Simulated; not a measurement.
# Vibrations at H_i in GaN (P6_3mc)

Aim: the vibrational modes that H_i brings to GaN (P6_3mc) at charge +1. Model: a cell of 72 host atoms with 1 H put in, relaxed beforehand.

Program: an electronic-structure code. Level of theory: plane-wave PAW DFT, PBE; finite-displacement force constants among the atoms nearest to a defect, the others at rest; PAW set soft_1. Results are calculated unless marked as measured.

**1. The starting structure**

The cell holds 73 atoms: 36 Ga, 36 N and 1 H. Its edges and angles: a = 9.656 Å, b = 9.656 Å, c = 10.487 Å, α = 90.0°, β = 90.0°, γ = 120.0°. It derives from GaN (space group P6_3mc). Nearest the centre at fractional (0.614, 0.562, 0.405): H73 at 0.22 Å, N35 at 0.82 Å, Ga58 at 2.03 Å, Ga34 at 2.04 Å, Ga33 at 2.07 Å, N67 at 2.44 Å, N43 at 2.44 Å, N60 at 2.81 Å. The cell carries charge +1.

Coordinates:

```xyz
73
Lattice="9.6559 0.0000 0.0000 -4.8279 8.3622 0.0000 0.0000 0.0000 10.4871" Properties=species:S:1:pos:R:3 pbc="T T T"
Ga    1.5974    0.9135    2.5972
Ga   -0.0202    1.8485    5.2463
N     1.6101    0.9499    4.5789
N    -0.0055    1.8449    1.9698
Ga    1.5924    0.9266    7.8623
Ga   -0.0073    1.8473   10.4828
N     1.6038    0.9215    9.8256
N    -0.0082    1.8533    7.2118
Ga   -0.0070    3.7027    2.6066
Ga   -1.6125    4.6456    5.2424
N    -0.0244    3.6970    4.5866
N    -1.6126    4.6373    1.9727
Ga   -0.0209    3.7032    7.8811
Ga   -1.6126    4.6413   10.4878
N    -0.0112    3.7041    9.8401
N    -1.6124    4.6451    7.2113
Ga   -1.6126    6.4940    2.6130
Ga   -3.2191    7.4309    5.2381
N    -1.6125    6.5053    4.5885
N    -3.2226    7.4205    1.9673
Ga   -1.6125    6.5027    7.8630
Ga   -3.2192    7.4250   10.4786
N    -1.6125    6.4971    9.8329
N    -3.2199    7.4366    7.2059
Ga    4.8332    0.9135    2.5972
Ga    3.2154    1.7381    5.2765
N     4.8207    0.9499    4.5790
N     3.2153    1.8168    1.9448
Ga    4.8384    0.9265    7.8623
Ga    3.2154    1.8386   10.4517
N     4.8269    0.9214    9.8256
N     3.2154    1.8750    7.1969
Ga    3.2153    3.6663    2.4626
Ga    1.4802    4.6617    5.3109
N     3.2154    3.9217    4.5009
N     1.6004    4.6296    1.9511
Ga    3.2155    3.7268    7.8684
Ga    1.5940    4.6421   10.4625
N     3.2154    3.7091    9.8343
N     1.5926    4.6410    7.2412
Ga    1.5993    6.4908    2.6052
Ga   -0.0059    7.4309    5.2381
N     1.5947    6.4912    4.5956
N    -0.0026    7.4205    1.9674
Ga    1.6025    6.5129    7.8719
Ga   -0.0058    7.4250   10.4787
N     1.6042    6.5005    9.8352
N    -0.0051    7.4366    7.2060
Ga    8.0433    0.9115    2.6145
Ga    6.4511    1.8484    5.2464
N     8.0434    0.9079    4.5891
N     6.4362    1.8449    1.9698
Ga    8.0434    0.9182    7.8685
Ga    6.4380    1.8473   10.4828
N     8.0433    0.9164    9.8374
N     6.4391    1.8533    7.2119
Ga    6.4376    3.7028    2.6067
Ga    4.9507    4.6616    5.3108
N     6.4554    3.6969    4.5866
N     4.8302    4.6297    1.9512
Ga    6.4519    3.7032    7.8811
Ga    4.8368    4.6421   10.4626
N     6.4420    3.7042    9.8401
N     4.8383    4.6410    7.2411
Ga    4.8314    6.4909    2.6051
Ga    3.2155    7.4250    5.2529
N     4.8362    6.4911    4.5955
N     3.2153    7.4138    1.9757
Ga    4.8284    6.5129    7.8718
Ga    3.2154    7.4229   10.4863
N     4.8267    6.5005    9.8352
N     3.2154    7.4231    7.2164
H     3.2153    4.9007    4.1749
```

The cell's shortest repeat is 9.7 Å.

**2. Vibrational modes, charge +1**

Forces under small displacements give the force constants. A mode that lives on the defect needs only the atoms around it, at up to six displacements each.

The 5 atoms nearest to the defect's light atom are displaced in turn, the others stay at rest.

Input file phon.qp1/input.yaml:

```yaml
crystal:
  lattice:
    - [9.65586404, 0.0, 0.0]
    - [-4.82793202, 8.36222355, 0.0]
    - [0.0, 0.0, 10.487068]
  atoms:
    - { symbol: Ga, position: [0.22005362414, 0.10923753894, 0.24766118119] }
    - { symbol: Ga, position: [0.10843137634, 0.22105283547, 0.50026444833] }
    - { symbol: "N", position: [0.22354755424, 0.11359338714, 0.43662814035] }
    - { symbol: "N", position: [0.10973953323, 0.2206210835, 0.18783560215] }
    - { symbol: Ga, position: [0.22031618723, 0.11080740727, 0.7497150682] }
    - { symbol: Ga, position: [0.10969884419, 0.22090530953, 0.99959400019] }
    - { symbol: "N", position: [0.22119738046, 0.1101953728, 0.93692282214] }
    - { symbol: "N", position: [0.10996219613, 0.22163175945, 0.68768920412] }
    - { symbol: Ga, position: [0.22067221714, 0.44279273568, 0.24855165111] }
    - { symbol: Ga, position: [0.11078273798, 0.55555182757, 0.49988902124] }
    - { symbol: "N", position: [0.21852454261, 0.44211153143, 0.43735740668] }
    - { symbol: "N", position: [0.11026878954, 0.55455686703, 0.18810647794] }
    - { symbol: Ga, position: [0.21925788228, 0.44284778003, 0.75150852826] }
    - { symbol: Ga, position: [0.11051340907, 0.55503382709, 1.00007394733] }
    - { symbol: "N", position: [0.22031766971, 0.44296069619, 0.9383117255] }
    - { symbol: "N", position: [0.11074926251, 0.55548096165, 0.68763422693] }
    - { symbol: Ga, position: [0.22128429906, 0.77658563817, 0.24916045934] }
    - { symbol: Ga, position: [0.11093399375, 0.88862835041, 0.49948282565] }
    - { symbol: "N", position: [0.22197325775, 0.7779411018, 0.43754213072] }
    - { symbol: "N", position: [0.10995102448, 0.8873845307, 0.18759519631] }
    - { symbol: Ga, position: [0.22181813653, 0.77762718971, 0.74978077182] }
    - { symbol: Ga, position: [0.11056709788, 0.88792571114, 0.99919461074] }
    - { symbol: "N", position: [0.22147636089, 0.77695249839, 0.93761741161] }
    - { symbol: "N", position: [0.11119486901, 0.88931465425, 0.68712548662] }
    - { symbol: Ga, position: [0.55517119962, 0.10924156716, 0.24766109127] }
    - { symbol: Ga, position: [0.43692713247, 0.20785734397, 0.50314438341] }
    - { symbol: "N", position: [0.55604916724, 0.11359743708, 0.43662859224] }
    - { symbol: "N", position: [0.44162253199, 0.21726185525, 0.18544900511] }
    - { symbol: Ga, position: [0.55648871285, 0.11079980685, 0.74971392579] }
    - { symbol: Ga, position: [0.44293603054, 0.21987253806, 0.99662534044] }
    - { symbol: "N", position: [0.55499237072, 0.11018907905, 0.93692267753] }
    - { symbol: "N", position: [0.44511119223, 0.22422111643, 0.6862653123] }
    - { symbol: Ga, position: [0.55221036503, 0.43844154004, 0.2348214699] }
    - { symbol: Ga, position: [0.43202861335, 0.55747311851, 0.50641999635] }
    - { symbol: "N", position: [0.56749339413, 0.46898345392, 0.42918273204] }
    - { symbol: "N", position: [0.44256168218, 0.55363808875, 0.18604972096] }
    - { symbol: Ga, position: [0.55584247527, 0.44567293947, 0.75029276313] }
    - { symbol: Ga, position: [0.44264248145, 0.55512561978, 0.9976615635] }
    - { symbol: "N", position: [0.55477842278, 0.44355992264, 0.93775151999] }
    - { symbol: "N", position: [0.44243689451, 0.55499433123, 0.69048659482] }
    - { symbol: Ga, position: [0.55373346846, 0.77620916733, 0.24841931311] }
    - { symbol: Ga, position: [0.44369984288, 0.88862698876, 0.49948557505] }
    - { symbol: "N", position: [0.55327845761, 0.77624803087, 0.43821595697] }
    - { symbol: "N", position: [0.4434218589, 0.88738218796, 0.18759779373] }
    - { symbol: Ga, position: [0.55538111535, 0.77884823596, 0.75063012338] }
    - { symbol: Ga, position: [0.44335526989, 0.88791983198, 0.99920027906] }
    - { symbol: "N", position: [0.55481732197, 0.77736586328, 0.9378434216] }
    - { symbol: "N", position: [0.44412726857, 0.88930874674, 0.68712761585] }
    - { symbol: Ga, position: [0.8874928768, 0.10900196535, 0.24930648225] }
    - { symbol: Ga, position: [0.77862174071, 0.22104084535, 0.50026871401] }
    - { symbol: "N", position: [0.88728881936, 0.10856672065, 0.43759580566] }
    - { symbol: "N", position: [0.7768692759, 0.22062891512, 0.18783317011] }
    - { symbol: Ga, position: [0.88790339829, 0.10980096542, 0.7503029781] }
    - { symbol: Ga, position: [0.77720299922, 0.22090810363, 0.99959429619] }
    - { symbol: "N", position: [0.88779242297, 0.1095902383, 0.93805107322] }
    - { symbol: "N", position: [0.77767320071, 0.22163121638, 0.68769325118] }
    - { symbol: Ga, position: [0.88809927969, 0.44279650168, 0.24855925978] }
    - { symbol: Ga, position: [0.79145050581, 0.55746473922, 0.50641397062] }
    - { symbol: "N", position: [0.88959587544, 0.44210052079, 0.43736159846] }
    - { symbol: "N", position: [0.77706298719, 0.55364589452, 0.18605320286] }
    - { symbol: Ga, position: [0.88960714372, 0.44285335011, 0.75150415098] }
    - { symbol: Ga, position: [0.77847969221, 0.55512492654, 0.99766502456] }
    - { symbol: "N", position: [0.88863958793, 0.44296317846, 0.93830685403] }
    - { symbol: "N", position: [0.77857310043, 0.55499191808, 0.69048310217] }
    - { symbol: Ga, position: [0.88846361169, 0.77621735971, 0.24841381655] }
    - { symbol: Ga, position: [0.77696913355, 0.88792492836, 0.50089662041] }
    - { symbol: "N", position: [0.88897350364, 0.77624192675, 0.43821013009] }
    - { symbol: "N", position: [0.77628149744, 0.88657800219, 0.18839154186] }
    - { symbol: Ga, position: [0.88947651147, 0.77884952107, 0.75062446911] }
    - { symbol: Ga, position: [0.77683509477, 0.88766655575, 0.99992608884] }
    - { symbol: "N", position: [0.88855035837, 0.77736268202, 0.9378412986] }
    - { symbol: "N", position: [0.77685212281, 0.88769879812, 0.68812095068] }
    - { symbol: H, position: [0.62602002186, 0.58605753339, 0.39810391361] }
  host:
    repeats: [3, 3, 2]
    atoms:
      - { symbol: Ga, position: [0.66666667, 0.33333333, 0.49913687] }
      - { symbol: Ga, position: [0.33333333, 0.66666667, 0.99913687] }
      - { symbol: "N", position: [0.66666667, 0.33333333, 0.87586313] }
      - { symbol: "N", position: [0.33333333, 0.66666667, 0.37586313] }
total_charge: 1
basis:
  ecutwfc: 420
  xc_grid: 2
hamiltonian:
  xc: pbe
  pseudopotentials: { kind: paw, paw: { folder: soft_1 } }
kpoints:
  mp_grid: { grid: [1, 1, 1] }
scf:
  occupations: { method: fermi_dirac, width: 0.01 }
  max_iter: 80
output: {}
checkpoint:
  read: "../qp1.relax_smeared.run"
  write: "../phon.qp1.run"
  compress: false
  write_wavefunctions: false
  write_every: 100000
phonons:
  supercell: [1, 1, 1]
  displaced_sites: [32, 33, 34, 57, 72]
```

On the command line:

```bash
dft run input.yaml --threads 4 --pin off --max-ram 11304MiB --backend cpu --events-out ev --progress --plain --runs-dir out
```

Numbers of over 12 decimals in the logs are rounded to 6 here.

The program printed:

```text
[... repeated set-up lines and file paths are left out, and long positions are rounded to six places ...]
Warning: at least one further symmetry operation maps every atom of the structure, as the run holds it, onto an atom to within 2.57e-5 (fractional), and is not used: no operation is sought that the atoms, as the run holds them, miss by more than 2.00e-5, [...]
Engine: dft, aarch64-unknown-linux-gnu
Pseudopotentials: kind: paw
Pseudopotential: Ga, paw, valence charge 13, recommended cutoff 420 eV (normal), soft_1/Ga.paw
Pseudopotential: N, paw, valence charge 5, recommended cutoff 420 eV (normal), soft_1/N.paw
Pseudopotential: H, paw, valence charge 1, recommended cutoff 420 eV (normal), soft_1/H.paw
Functional definition: PBE
  parameter kappa = 0.804
  parameter beta = 0.066725
  exchange = pbe_x(kappa = kappa, mu = beta*pi^2/3)
  correlation = pbe_c(beta = beta)
Crystal: 73 atoms, lattice volume = 846.773 Å³
Basis set: ecut = 420 eV, 16529 PW (Γ), exchange–correlation on 144×144×144 points (8 copies of the dense FFT grid, shifted against one another)
Bands: 397, of which v1, the nominal top of the filled ones, is band 324 counted from 1 (323 counted from 0)
Symmetry: 1 space group operations
k-points: 1
Non-local potential: Ga, projectors of the file, l = 0: 2, l = 1: 2, l = 2: 3, l = 3: 1
Non-local potential: N, projectors of the file, l = 0: 2, l = 1: 2, l = 2: 1
Non-local potential: H, projectors of the file, l = 0: 2, l = 1: 1
PAW form: soft (Blöchl's): semilocal exchange-correlation on the pseudo side does not see the compensation charge
PAW one-centre angular grid: Ga, 590 points (default); XC on 64 Gauss nodes
PAW one-centre angular grid: N, 110 points (default); XC on 64 Gauss nodes
PAW one-centre angular grid: H, 110 points (default); XC on 64 Gauss nodes
Initial density: read from a saved state, or passed on in memory by an earlier SCF of this step, an earlier step, the calling program or the single point that the run made first
Stability of the state it starts from, as read at its close in the unpolarized treatment: not read negative (Ritz values of 1 − χ₀K, real part plus size of imaginary part, from 1.1 to 1.6, by its mixing steps under no symmetry)
Initial wavefunctions: those read from a saved state, or passed on in memory by an earlier step or the calling program
Functional: x = pbe(κ = 0.804, μ = 0.219515), c = pbe(β = 0.066725)
iter 1 solved again at ethr=9.59e-12 eV; its pass at ethr=3.10e-3 eV (dr2=6.21e-8 eV) is discarded
SCF iter   1: F=—  HF=-150065.109407 eV  |F-HF|=—  |Δ(HF+E_count)|=         —  Δρ=2.80e-6  dr2=6.22e-8  ethr=9.59e-12  ⟨swp⟩=1.0  Hψ=1103  notcnv=0
preconditioner: auto → Resta (q_TF=auto, 2.609 Å⁻¹)  ε∞=5.0  [insulator: Δε(μ)=1.642 eV  Ē_g=16.318 eV  σ=0.010 eV  W_gap=1.00  n_scr=242 (ndim 8)  ℏωp=32.5 eV  f_vac=0.015  D(μ)=0.00/eV (n_scr^D=0)  ε∞_Penn≈5.0]
SCF iter   2: F=—  HF=-150065.109407 eV  |F-HF|=—  |Δ(HF+E_count)|=   1.95e-8  Δρ=8.65e-7  dr2=6.99e-9  ethr=9.59e-12  ⟨swp⟩=2.0  Hψ=721  notcnv=0
SCF iter   3: F=—  HF=-150065.109407 eV  |F-HF|=—  |Δ(HF+E_count)|=   1.08e-9  Δρ=5.61e-7  dr2=3.42e-9  ethr=1.08e-12  ⟨swp⟩=2.0  Hψ=563  notcnv=0
SCF iter   4: F=—  HF=-150065.109407 eV  |F-HF|=—  |Δ(HF+E_count)|=   1.95e-9  Δρ=3.01e-7  dr2=8.39e-10  ethr=1.00e-12  ⟨swp⟩=2.0  Hψ=703  notcnv=0
SCF iter   5: F=-150065.109407 eV  HF=-150065.109407 eV  |F-HF|=2.91e-11  |Δ(HF+E_count)|=  5.82e-11  Δρ=6.34e-8  dr2=3.56e-11  ethr=1.00e-12  ⟨swp⟩=4.0  Hψ=1448  notcnv=0
SCF 1 converged in 5 iterations: F = -150065.109407 eV  dr2 = 3.56e-11
[...]
SCF 2 converged in 9 iterations: F = -150065.109365 eV  dr2 = 3.15e-12
[...]
SCF 3 converged in 6 iterations: F = -150065.109341 eV  dr2 = 1.82e-12
[...]
SCF 4 converged in 9 iterations: F = -150065.109352 eV  dr2 = 3.36e-12
[...]
SCF 5 converged in 5 iterations: F = -150065.109363 eV  dr2 = 6.15e-12
[...]
SCF 6 converged in 9 iterations: F = -150065.109329 eV  dr2 = 5.26e-12
[...]
SCF 7 converged in 6 iterations: F = -150065.109365 eV  dr2 = 1.51e-12
[...]
SCF 8 converged in 9 iterations: F = -150065.109351 eV  dr2 = 3.95e-12
[...]
SCF 9 converged in 5 iterations: F = -150065.109349 eV  dr2 = 6.23e-12
[...]
SCF 10 converged in 9 iterations: F = -150065.109336 eV  dr2 = 3.97e-12
[...]
SCF 11 converged in 6 iterations: F = -150065.109345 eV  dr2 = 1.96e-12
[...]
SCF 12 converged in 9 iterations: F = -150065.109354 eV  dr2 = 4.03e-12
[...]
SCF 13 converged in 6 iterations: F = -150065.109377 eV  dr2 = 1.48e-12
[...]
SCF 14 converged in 9 iterations: F = -150065.109375 eV  dr2 = 1.55e-12
[...]
SCF 27 converged in 6 iterations: F = -150065.109367 eV  dr2 = 1.71e-12
[...]
SCF 28 converged in 9 iterations: F = -150065.109353 eV  dr2 = 3.37e-12
[...]
SCF 29 converged in 6 iterations: F = -150065.109362 eV  dr2 = 1.67e-12
[...]
SCF 30 converged in 9 iterations: F = -150065.109329 eV  dr2 = 5.27e-12
[...]
SCF 31 converged in 6 iterations: F = -150065.109365 eV  dr2 = 1.94e-12
SCF converged after 5 iterations
Free energy (F): -150065.109407 eV
Harris-Foulkes:  -150065.109407 eV  (|F-HF|=2.91e-11)
Internal energy: -150065.109407 eV  (E = F + TS)
E sigma→0 (E₀):  -150065.109407 eV
Fermi energy:    10.177813 eV
--- Per-component energies (eV) ---
  E_band       = -414.621150
  E_kinetic    = 8656.075166
  E_local      = -51878.475417  (includes V_loc(G=0)·N_el)
  E_nonlocal   = -1966.955097
  E_hartree    = 32598.044108
  E_xc         = -4388.525233
  E_vxc        = -4694.481914  (∫ρ·V_xc dr)
  E_paw        = -76500.482434  (= ΣΔE_a)
  E_vpaw       = -15726.899471  (= ΣTr[D̂ρ^β])
  E_aug_tail   = 0.027676  (compensation charges beyond the density's cutoff)
  E_ewald      = -56584.818176
  E_smearing   = -0.000000  (= −TS)
  E_closure    = 0.000000  (closes the sum)
  E_deformation_potential = 17.533177  (in the stress; not in F)
  Σ components = -150065.109407   (vs F -150065.109407, Δ=0.00e0)
--- Forces (eV/Å), atoms counted from 1 ---
  atom   1  Ga     0.00044976    -0.00007411    -0.00032381
  atom   2  Ga    -0.00005793     0.00001353     0.00040774
  [... 30 atoms left out ...]
  atom  33  Ga     0.00042667    -0.00173112    -0.00439817
  atom  34  Ga     0.00490859    -0.00223747    -0.00712614
  atom  35  N      0.00006250    -0.00526262     0.00633125
  atom  36  N     -0.00120645     0.00069546    -0.00520583
  [... 6 atoms left out ...]
  atom  43  N     -0.00656578     0.00550289     0.00232638
  [... 14 atoms left out ...]
  atom  58  Ga    -0.00542576    -0.00180466    -0.00706014
  [... 1 atom left out ...]
  atom  60  N      0.00109067    -0.00004343    -0.00542262
  [... 5 atoms left out ...]
  atom  66  Ga    -0.00009675    -0.00047142    -0.00075853
  atom  67  N      0.00665310     0.00584390     0.00281867
  [... 5 atoms left out ...]
  atom  73  H      0.00038354     0.00021692     0.00543682
  max |Σ_I F_I| component: 1.66e-5 eV/Å
--- Band table (eV) ---
  k-point 0: bands = ["-7.1081", "-6.3559", "-5.9440", "-5.9306", [... 389 left out ...] "17.7028", "18.0738", "18.1149", "18.1497"]
--- Phonons: 30 displaced members + reference (amplitude 0.0025 Å, Σ member SCF iterations 215) ---
  symmetry images taken by strict's conditions (phonons.symmetry_images: auto; settled by no image being taken that strict refuses)
  force constants formed among 5 of 73 sites (Ga 32, Ga 33, N 34, Ga 57, H 72); the other 68 at rest. The modes move the named sites alone.
  the frequencies, the zero-point energy and the sums are of the block with the acoustic sum rule laid on its rows. Row sums over every site: 1.5e-3 eV/Å² at the most
  transpose residual: 4.0e-4 eV/Å²
  largest component of a force at the reference: 7.1e-3 eV/Å on a named site, 6.7e-3 eV/Å on a site at rest
  frequencies among the named sites at Γ of the cell (cm⁻¹): 175.89 175.90 243.58 246.34 257.13 259.66 267.75 271.82 275.70 331.99 450.26 452.58 878.81 921.34 3250.22
  unstable modes among the named sites: 0
  frequencies as built, with no sum rule (cm⁻¹): 175.89 175.91 243.58 246.34 257.12 259.65 267.76 271.81 275.69 331.98 450.29 452.59 878.82 921.57 3250.22
  zero-point energy: 0.524389 eV/cell   skipped modes (ω ≤ 0): 0
  not written: the harmonic force-constant file, the file of eigenvectors (these modes' are written with the force constants), the density of states and the dispersion, which are of every site
```

Run time: 4.3 min. Hardware: 4 threads of Arm Neoverse V2, shared host; peak memory 1.4 GiB.

Frequencies (cm⁻¹): 176, 176, 244, 246, 257, 260, 268, 272, 276, 332, 450, 453, 879, 921, 3250.

The highest modes, neighbours within 0.3 cm⁻¹ together, with the atoms that hold the largest share of the mass-weighted motion:

| mode (cm⁻¹) | modes | mostly on | share |
| --- | --- | --- | --- |
| 3250 | 1 | H73 | 0.94 |
| 921 | 1 | H73 | 0.97 |
| 879 | 1 | H73 | 0.96 |
| 453 | 1 | N35 | 0.94 |
| 450 | 1 | N35 | 0.94 |
| 332 | 1 | N35 | 0.52 |
| 276 | 1 | 2 Ga atoms | 0.94 |
| 272 | 1 | 3 Ga atoms | 0.98 |
| 268 | 1 | Ga33 | 0.81 |
| 260 | 1 | Ga33 | 0.89 |
| 257 | 1 | 3 Ga atoms | 0.64 |
| 246 | 1 | 3 Ga atoms | 0.97 |

Displacements in the mode at 3250 cm⁻¹, the longest set to 1:

```
atom     x      y      z
 H73  0.00   0.95  -0.32
 N35  0.00  -0.07   0.02
```

The same force constants with one atom's mass changed (harmonic; one of equivalent atoms and modes; a selection: the three modes with most weight on each atom were tried, and rows pass where the shift fits the atom's share). 0.113 u is the muon, whose zero-point motion makes the harmonic value poor.

| atom | mass (u) | new mass (u) | mode (cm⁻¹) | with the new mass (cm⁻¹) | old over new |
| --- | --- | --- | --- | --- | --- |
| H73 | 1.008 | 0.113 | 3250 | 9410 | 0.345 |
| H73 | 1.008 | 0.113 | 921 | 2715 | 0.339 |
| H73 | 1.008 | 0.113 | 879 | 2575 | 0.341 |
| H73 | 1.008 | 2.014 | 3250 | 2373 | 1.370 |
| H73 | 1.008 | 2.014 | 921 | 662 | 1.392 |
| H73 | 1.008 | 2.014 | 879 | 637 | 1.380 |
| H73 | 1.008 | 3.016 | 3250 | 1998 | 1.627 |
| H73 | 1.008 | 3.016 | 921 | 552 | 1.669 |
| H73 | 1.008 | 3.016 | 879 | 538 | 1.633 |
| N35 | 14.007 | 15.000 | 453 | 438 | 1.033 |
| N35 | 14.007 | 15.000 | 450 | 436 | 1.033 |
| N35 | 14.007 | 15.000 | 332 | 326 | 1.017 |

**3. What came out**

```json
{"atoms displaced": "5", "highest modes": "3250, 921, 879, 453 cm⁻¹", "highest mode lies on": "H73, share 0.94"}
```

In words: The highest mode among the displaced atoms lies at 3250 cm⁻¹, with a share of 0.94 on H73. More than 3 % above the host's highest zone-centre mode (695 cm⁻¹, from a linear-response run of the host's unit cell, which may be at another functional or a lower cutoff, so it is good to some per cent) lie 3250 cm⁻¹ (H73), 921 cm⁻¹ (H73), 879 cm⁻¹ (H73). A mode above the host's spectrum can't spread into the crystal, and holding atoms can only lower the highest mode, so that one is local unless the host has higher modes off the zone centre. In the relaxed cell the nearest neighbours of H73 are N35 at 1.03 Å, Ga34 at 2.09 Å and Ga58 at 2.09 Å. Deuterium moves the 3250 cm⁻¹ mode to 2373 cm⁻¹, a ratio of 1.370 against √2 = 1.414 for a hydrogen on a fixed wall. These values are harmonic: anharmonicity lowers a free stretch of hydrogen by some per cent, and for hydrogen in a short hydrogen bond or a bridge it is much larger. Limits: harmonic modes at zero temperature, the far atoms held, one cell of 73 atoms sampled at the zone centre, and PBE's own bond lengths, which move frequencies by a few per cent.

[Logs are printed without paths, hosts, clocks, repeated set-up lines and the standing remarks that a program may print on its own settings, such as how far it seeks lower states.]

[Hosts, paths, dates, database ids (printed as entryN), source tags and the programs' standing remarks are cut or masked in the printed files.]

[For some hosts the program warned that the k-mesh of the response run may be too coarse for force constants and the static dielectric constant; such warnings are not shown here.]
